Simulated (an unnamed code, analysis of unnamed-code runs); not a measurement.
# Where V_O puts its levels in the gap of YPO4 (I4_1/amd)

Charge states of V_O in YPO4 (I4_1/amd), set against the band edges. Model: a cell of 24 host atoms with 1 O taken out.

Main program and level: unnamed code; place-levels on LDA runs: charge-transition levels and formation energies with image-charge correction and potential alignment at the atomic sites.

## 1. Set-up

The cell holds 23 atoms: 4 Y, 4 P and 15 O. Its edges and angles: a = 6.812 Å, b = 6.812 Å, c = 5.961 Å, α = 90.0°, β = 90.0°, γ = 90.0°. It derives from YPO4 (space group I4_1/amd). Nearest the centre at fractional (0.176, 0.500, 0.589): P5 at 1.54 Å, Y2 at 2.27 Å, Y3 at 2.35 Å, O13 at 2.40 Å, O20 at 2.56 Å, O18 at 2.56 Å, O16 at 2.74 Å, O10 at 2.92 Å.

The host's dielectric constants go in as inputs: (3.21, 3.21, 3.63) for the electrons alone, (8.66, 8.66, 9.87) with the ions, from a response run on this crystal (DFPT, PBEsol) at that run's own cell.

The cell's shortest repeat is 6.0 Å.

## 2. What was run first

A transition level is the Fermi level at which two charge states cost the same, so each charge needs its own total energy, at its own relaxed structure.

Each atom starts 0.03 Å or so off its site in a random direction: a symmetric start keeps its symmetry, and would miss off-centre moves and Jahn–Teller distortions. Forces are taken at the zone centre alone. The cell holds 1 electron fewer than the neutral one, with a uniform background that keeps it neutral on the whole. The electron count is odd, so at least one spin is unpaired; this run locks the moment at 1 μB.

The sampling was tested on the host first: at the k-points planned (1x1x1 Gamma-centred) its energy lies 0.078 eV an atom from the dense-mesh value, so the final energies take a denser sampling.

One of the inputs; charge, spin and start change from state to state.

The input, qp1_M1.relax_smeared/input.yaml:

```yaml
crystal:
  lattice:
    - [6.81200322, 0.0, 0.0]
    - [0.0, 6.81200322, 0.0]
    - [0.0, 0.0, 5.96132021]
  atoms:
    - { symbol: "Y", position: [0.0, 0.0, 0.0] }
    - { symbol: "Y", position: [0.5, 0.5, 0.5] }
    - { symbol: "Y", position: [0.0, 0.5, 0.25] }
    - { symbol: "Y", position: [0.5, 0.0, 0.75] }
    - { symbol: P, position: [0.0, 0.5, 0.75] }
    - { symbol: P, position: [0.5, 0.0, 0.25] }
    - { symbol: P, position: [0.0, 0.0, 0.5] }
    - { symbol: P, position: [0.5, 0.5, 0.0] }
    - { symbol: O, position: [0.0, 0.82377219, 0.33892027] }
    - { symbol: O, position: [0.5, 0.32377219, 0.83892027] }
    - { symbol: O, position: [0.17622781, 0.5, 0.58892027] }
    - { symbol: O, position: [0.67622781, 0.0, 0.08892027] }
    - { symbol: O, position: [0.32377219, 0.0, 0.08892027] }
    - { symbol: O, position: [0.82377219, 0.5, 0.58892027] }
    - { symbol: O, position: [0.0, 0.17622781, 0.33892027] }
    - { symbol: O, position: [0.5, 0.67622781, 0.83892027] }
    - { symbol: O, position: [0.32377219, 0.5, 0.16107973] }
    - { symbol: O, position: [0.82377219, 0.0, 0.66107973] }
    - { symbol: O, position: [0.0, 0.67622781, 0.91107973] }
    - { symbol: O, position: [0.5, 0.17622781, 0.41107973] }
    - { symbol: O, position: [0.0, 0.32377219, 0.91107973] }
    - { symbol: O, position: [0.5, 0.82377219, 0.41107973] }
    - { symbol: O, position: [0.17622781, 0.0, 0.66107973] }
    - { symbol: O, position: [0.67622781, 0.5, 0.16107973] }
  supercell: [1, 1, 1]
  defects: [{ vacancy: 10 }]
total_charge: 1
basis:
  ecutwfc: 420
  xc_grid: 2
hamiltonian:
  xc: lda
kpoints:
  mp_grid: { grid: [1, 1, 1] }
magnetization:
  spin_polarized: true
  initial_magnetization: 1
  spin_locking: { lock_magnetization: hard }
scf:
  occupations: { method: fermi_dirac, width: 0.01 }
  max_iter: 80
output:
  forces: true
  charged_corrections: { epsilon: [3.21, 3.21, 3.63], static_epsilon: [8.66, 8.66, 9.87] }
relax:
  f_tol: 0.01
  max_steps: 80
  random_displacement: { amplitude: 0.03, seed: 7 }
checkpoint:
  write: "../qp1_M1.relax_smeared.run"
  compress: false
  write_wavefunctions: true
  write_every: 100000
```

Command:

```
> dft run input.yaml --threads 4 --pin off --max-ram 7536MiB --backend cpu --events-out ev --progress --plain --runs-dir out
```

The relaxed structure is kept and the sampling changed to a 2×2×2 shifted mesh.

The run of this state that the levels use, under LDA:

The input, qp1_M1.point/input.yaml:

```yaml
crystal:
  checkpoint: "../qp1_M1.relax_smeared.run"
  host: checkpoint
total_charge: 1
basis:
  ecutwfc: 420
  xc_grid: 2
hamiltonian:
  xc: lda
kpoints:
  mp_grid: { grid: [2, 2, 2], shift: [0.5, 0.5, 0.5] }
magnetization:
  spin_polarized: true
  initial_magnetization: 1
  spin_locking: { lock_magnetization: hard }
scf:
  occupations: { method: fermi_dirac, width: 0.01 }
  max_iter: 80
output:
  forces: true
  eigenvalues: true
  charged_corrections:
    epsilon: [3.21, 3.21, 3.63]
    static_epsilon: [8.66, 8.66, 9.87]
    defect_position: [0.176228, 0.5, 0.58892]
  eigenstates: { localisation: true }
  populations: true
  efg: {}
  band_densities: [{ bands: [v1, v1] }, { bands: [c1, c1] }]
  write_density: true
  write_potential: true
  volumetric_format: npy
checkpoint:
  write: "../qp1_M1.point.run"
  compress: false
  write_wavefunctions: false
  write_every: 100000
```

Relaxations under LDA at the zone centre alone; times on 4 threads of Intel Xeon 6975P-C (Granite Rapids), shared host:

| charge | moment (μB) | occupations | outcome | steps | largest displacement against the far atoms (Å) | time |
| --- | --- | --- | --- | --- | --- | --- |
| +1 | 1 | fermi-dirac | converged | 7 | 0.21 | 5 s |
| 0 | 0 | fermi-dirac | converged | 8 | 0.22 | 3.3 s |

Single points under LDA at a 2×2×2 shifted mesh; times on 4 threads of Intel Xeon 6975P-C (Granite Rapids), shared host:

| charge | moment (μB) | occupations | outcome | time |
| --- | --- | --- | --- | --- |
| +1 | 1 | fermi-dirac | converged | 8.9 s |
| 0 | 0 | fermi-dirac | converged | 2.7 s |

Distances (Å) from the ideal centre to the nearest atoms after relaxation with LDA:

| charge | moment (μB) | 1. | 2. | 3. | 4. | 5. | 6. |
| --- | --- | --- | --- | --- | --- | --- | --- |
| 0 | 0 | P 1.34 | Y 2.31 | O 2.38 | Y 2.42 | O 2.49 | O 2.49 |
| +1 | 1 | P 1.55 | Y 2.32 | O 2.38 | Y 2.45 | O 2.51 | O 2.51 |

## 3. Placing the levels, LDA

A charged cell interacts with its images and the background, and its potential has another zero than the host's. place-levels removes the first by a point-charge model, screened by the static dielectric constant since the ions have relaxed around the charge, and the second by comparing potentials at atoms far from the defect.

The host is a run of the defect-free crystal in the same cutoffs, grids and k-points, so that basis and sampling errors cancel in part in the differences. Its band edges come from a run of the primitive cell that searches the zone for them. Chemical potentials are energies per atom of O (O2 molecule), run with the same functional and cutoff.

The input, levels.point.yaml:

```yaml
host:
  run: host.point.run
  levels_from: { run: edges.point.run }
states: [qp1_M1.point.run, q0.point.run]
geometry_from:
  qp1_M1.point.run: qp1_M1.relax_smeared.run
  q0.point.run: q0.relax_smeared.run
  host.point.run: host.relax.run
chemical_potentials:
  O:
    energy: -552.351713
    dataset: "<sha256 of the dataset>"
epsilon: [3.21, 3.21, 3.63]
static_epsilon: [8.66, 8.66, 9.87]
vertical:
  - { from: qp1_M1.point.run, to: qp1_M1.point_neutral.run }
```

Command:

```
> dft place-levels levels.point.yaml -- --threads 4 --pin off --max-ram 7536MiB
```

Numbers of over 12 decimals in the logs are rounded to 6 here.

The log of the run:

```text
[... repeated set-up lines and file paths are left out, and long positions are rounded to six places ...]
(+1/0) 0.902 eV above the valence edge, 4.992 eV under the conduction edge
formation energy of charge +1: +4.531 eV with the Fermi level at the valence edge
formation energy of charge 0: +5.433 eV with the Fermi level at the valence edge
vertical +1 to 0: no energy, since no alignment is typed
  the change from vertical[0].from (qp1_M1.point.run) to vertical[0].to (qp1_M1.point_neutral.run): by its potential at epsilon [3.21, 3.21, 3.63] it stands at 0.065 0.499 0.656, with an rms radius of about 1.1 Å (0.7 0.1 0.8 Å across the planes of the cell's [...]
  edges by lda of host.levels_from (edges.point.run), its mesh sampled to repeats of 33.99 Å (the valence edge +0.195 eV and the conduction edge -0.202 eV from those of the host's own run), gap 5.894 eV; the host is sampled to repeats of 18.10 Å
  the defect's cells are sampled to repeats of 18.10 Å, like sampling
  charge +1: -26255.5292 eV with its correction of +0.151 eV, at epsilon [8.66, 8.66, 9.87], aligned at sites: -0.1905 eV, mean over 12 atomic sites at or beyond 2.98 Å from the host's site at [0.1788, 0.5000, 0.5943] by the defect at [0.1762, 0.5000, [...]
  charge 0: +0.000 eV for its dipole among its images, +0.046 omitted
  of states[0] (qp1_M1.point.run): its alignment with the host at atomic sites is doubtful: the mean over the far sites moves by +0.1186 eV from their farther parts to their nearer, more than 0.05 eV. [...]
  of states[1] (q0.point.run): its displacements don't fall off away from the defect: farther atoms stand 0.018 Å off the host's places. [...]
  of vertical[0].from (qp1_M1.point.run): its displacements don't fall off away from the defect: farther atoms stand 0.054 Å off the host's places. [...]
  of vertical[0].to (qp1_M1.point_neutral.run): its displacements don't fall off away from the defect: farther atoms stand 0.054 Å off the host's places. [...]
```

Elapsed: 0.12 s, on 4 threads of Intel Xeon 6975P-C (Granite Rapids), shared host.

Levels between the charges placed, in eV above the valence top:

|  | gap (eV) | (+1/0) |
| --- | --- | --- |
| LDA | 5.89 | 0.90 |

Corrections by state:

| charge | moment (μB) | image terms and alignment (eV) | band filling (eV) | ε used | over the lowest of its charge, as the program ranks them, band filling apart (eV) |
| --- | --- | --- | --- | --- | --- |
| +1 | 1.0 | 0.151 | - | principal values (8.66, 8.66, 9.87) | 0.000 |
| 0 | 0.0 | 0.000 | - | - | 0.000 |

The charged structures listed were also run neutral, and place-levels reads from each pair, by the potential or the spins, how wide the charge is by which they differ; that can be the carrier of either run.

| charge | rms radius (Å) | spread where it is widest against the cell (Å) | wide from (Å) | reading |
| --- | --- | --- | --- | --- |
| +1 | 1.1 | 0.83 | 1.03 | narrow |

The neutral runs of these pairs need not share the spin of the lowest neutral state, and very wide values only mean spread over the cell.

From the program's caveats on the states, each cut to its opening words:

- charge +1 (1 μB): its alignment with the host at atomic sites is doubtful: the mean over the far sites moves by +0.1186 eV from their farther parts to their nearer, more than [...]
- charge +1 (1 μB): the host's ions (past the first shell or, of a walk that freed a part, those that it held) aren't shown at rest: they stand up to 0.223 Å off their sites, 2.18 [...]
- charge +1 (1 μB): its displacements don't fall off away from the defect: farther atoms stand 0.054 Å off the host's places
- charge 0: its displacements don't fall off away from the defect: farther atoms stand 0.018 Å off the host's places

Chemical potentials of the elements' reference phases, run alike. Formation energy by charge state (elemental references; gap 5.89 eV):

| charge | at valence top (eV) | at conduction bottom (eV) | correction included (eV) |
| --- | --- | --- | --- |
| +1 | 4.53 | 10.43 | 0.15 |
| 0 | 5.43 | 5.43 | 0.00 |

```tsv
Fermi level (eV)	lowest formation energy (eV)
0.00	4.53
0.54	5.07
1.07	5.43
1.61	5.43
2.14	5.43
2.68	5.43
3.22	5.43
3.75	5.43
4.29	5.43
4.82	5.43
5.36	5.43
5.89	5.43
```

## 4. What came out

```json
{"gap of the host": "5.89 eV (LDA)", "level (plus 1/0)": "0.90 eV above the valence top", "lowest of the charges placed, just above the valence top (0.02 eV)": "+1", "lowest of the charges placed, just below the conduction bottom (0.02 eV)": "0", "lowest formation energy at mid-gap of the charges run, elemental references": "5.43 eV"}
```

Of the charges placed (0 and +1), the lowest changes at 0.90 eV (+1/0) above the valence top, in a gap of 5.89 eV. Charges above +1 and below 0 were not placed, so these runs say nothing of levels that involve them. States placed: +1 at 1 μB; 0 at 0 μB. Other spin states or structures, where not listed, weren't placed. The program doubts the alignment of potentials for at least one state, a sign that the cell is small. Keep in mind: the images are only 6.0 Å apart; LDA makes the gap too small and tends to spread out bound carriers; where a gas molecule sets a chemical potential or the host's formation energy, its binding is uncorrected; force components of up to 0.83 eV/Å remain in a run at the final settings.

[Logs are printed without paths, hosts, clocks, repeated set-up lines and the standing remarks that a program may print on its own settings, such as how far it seeks lower states.]

[Hosts, paths, dates, database ids (printed as entryN), source tags and the programs' standing remarks are cut or masked in the printed files.]

[Where a table of states has a column of steps, it counts the stored structures, which are thinned; the runs took as many ionic steps or more.]

[A defect's name tells the site on which it was built; relaxed atoms can leave that site.]

[For some hosts the program warned that the k-mesh of the response run may be too coarse for force constants and the static dielectric constant; such warnings are not shown here.]
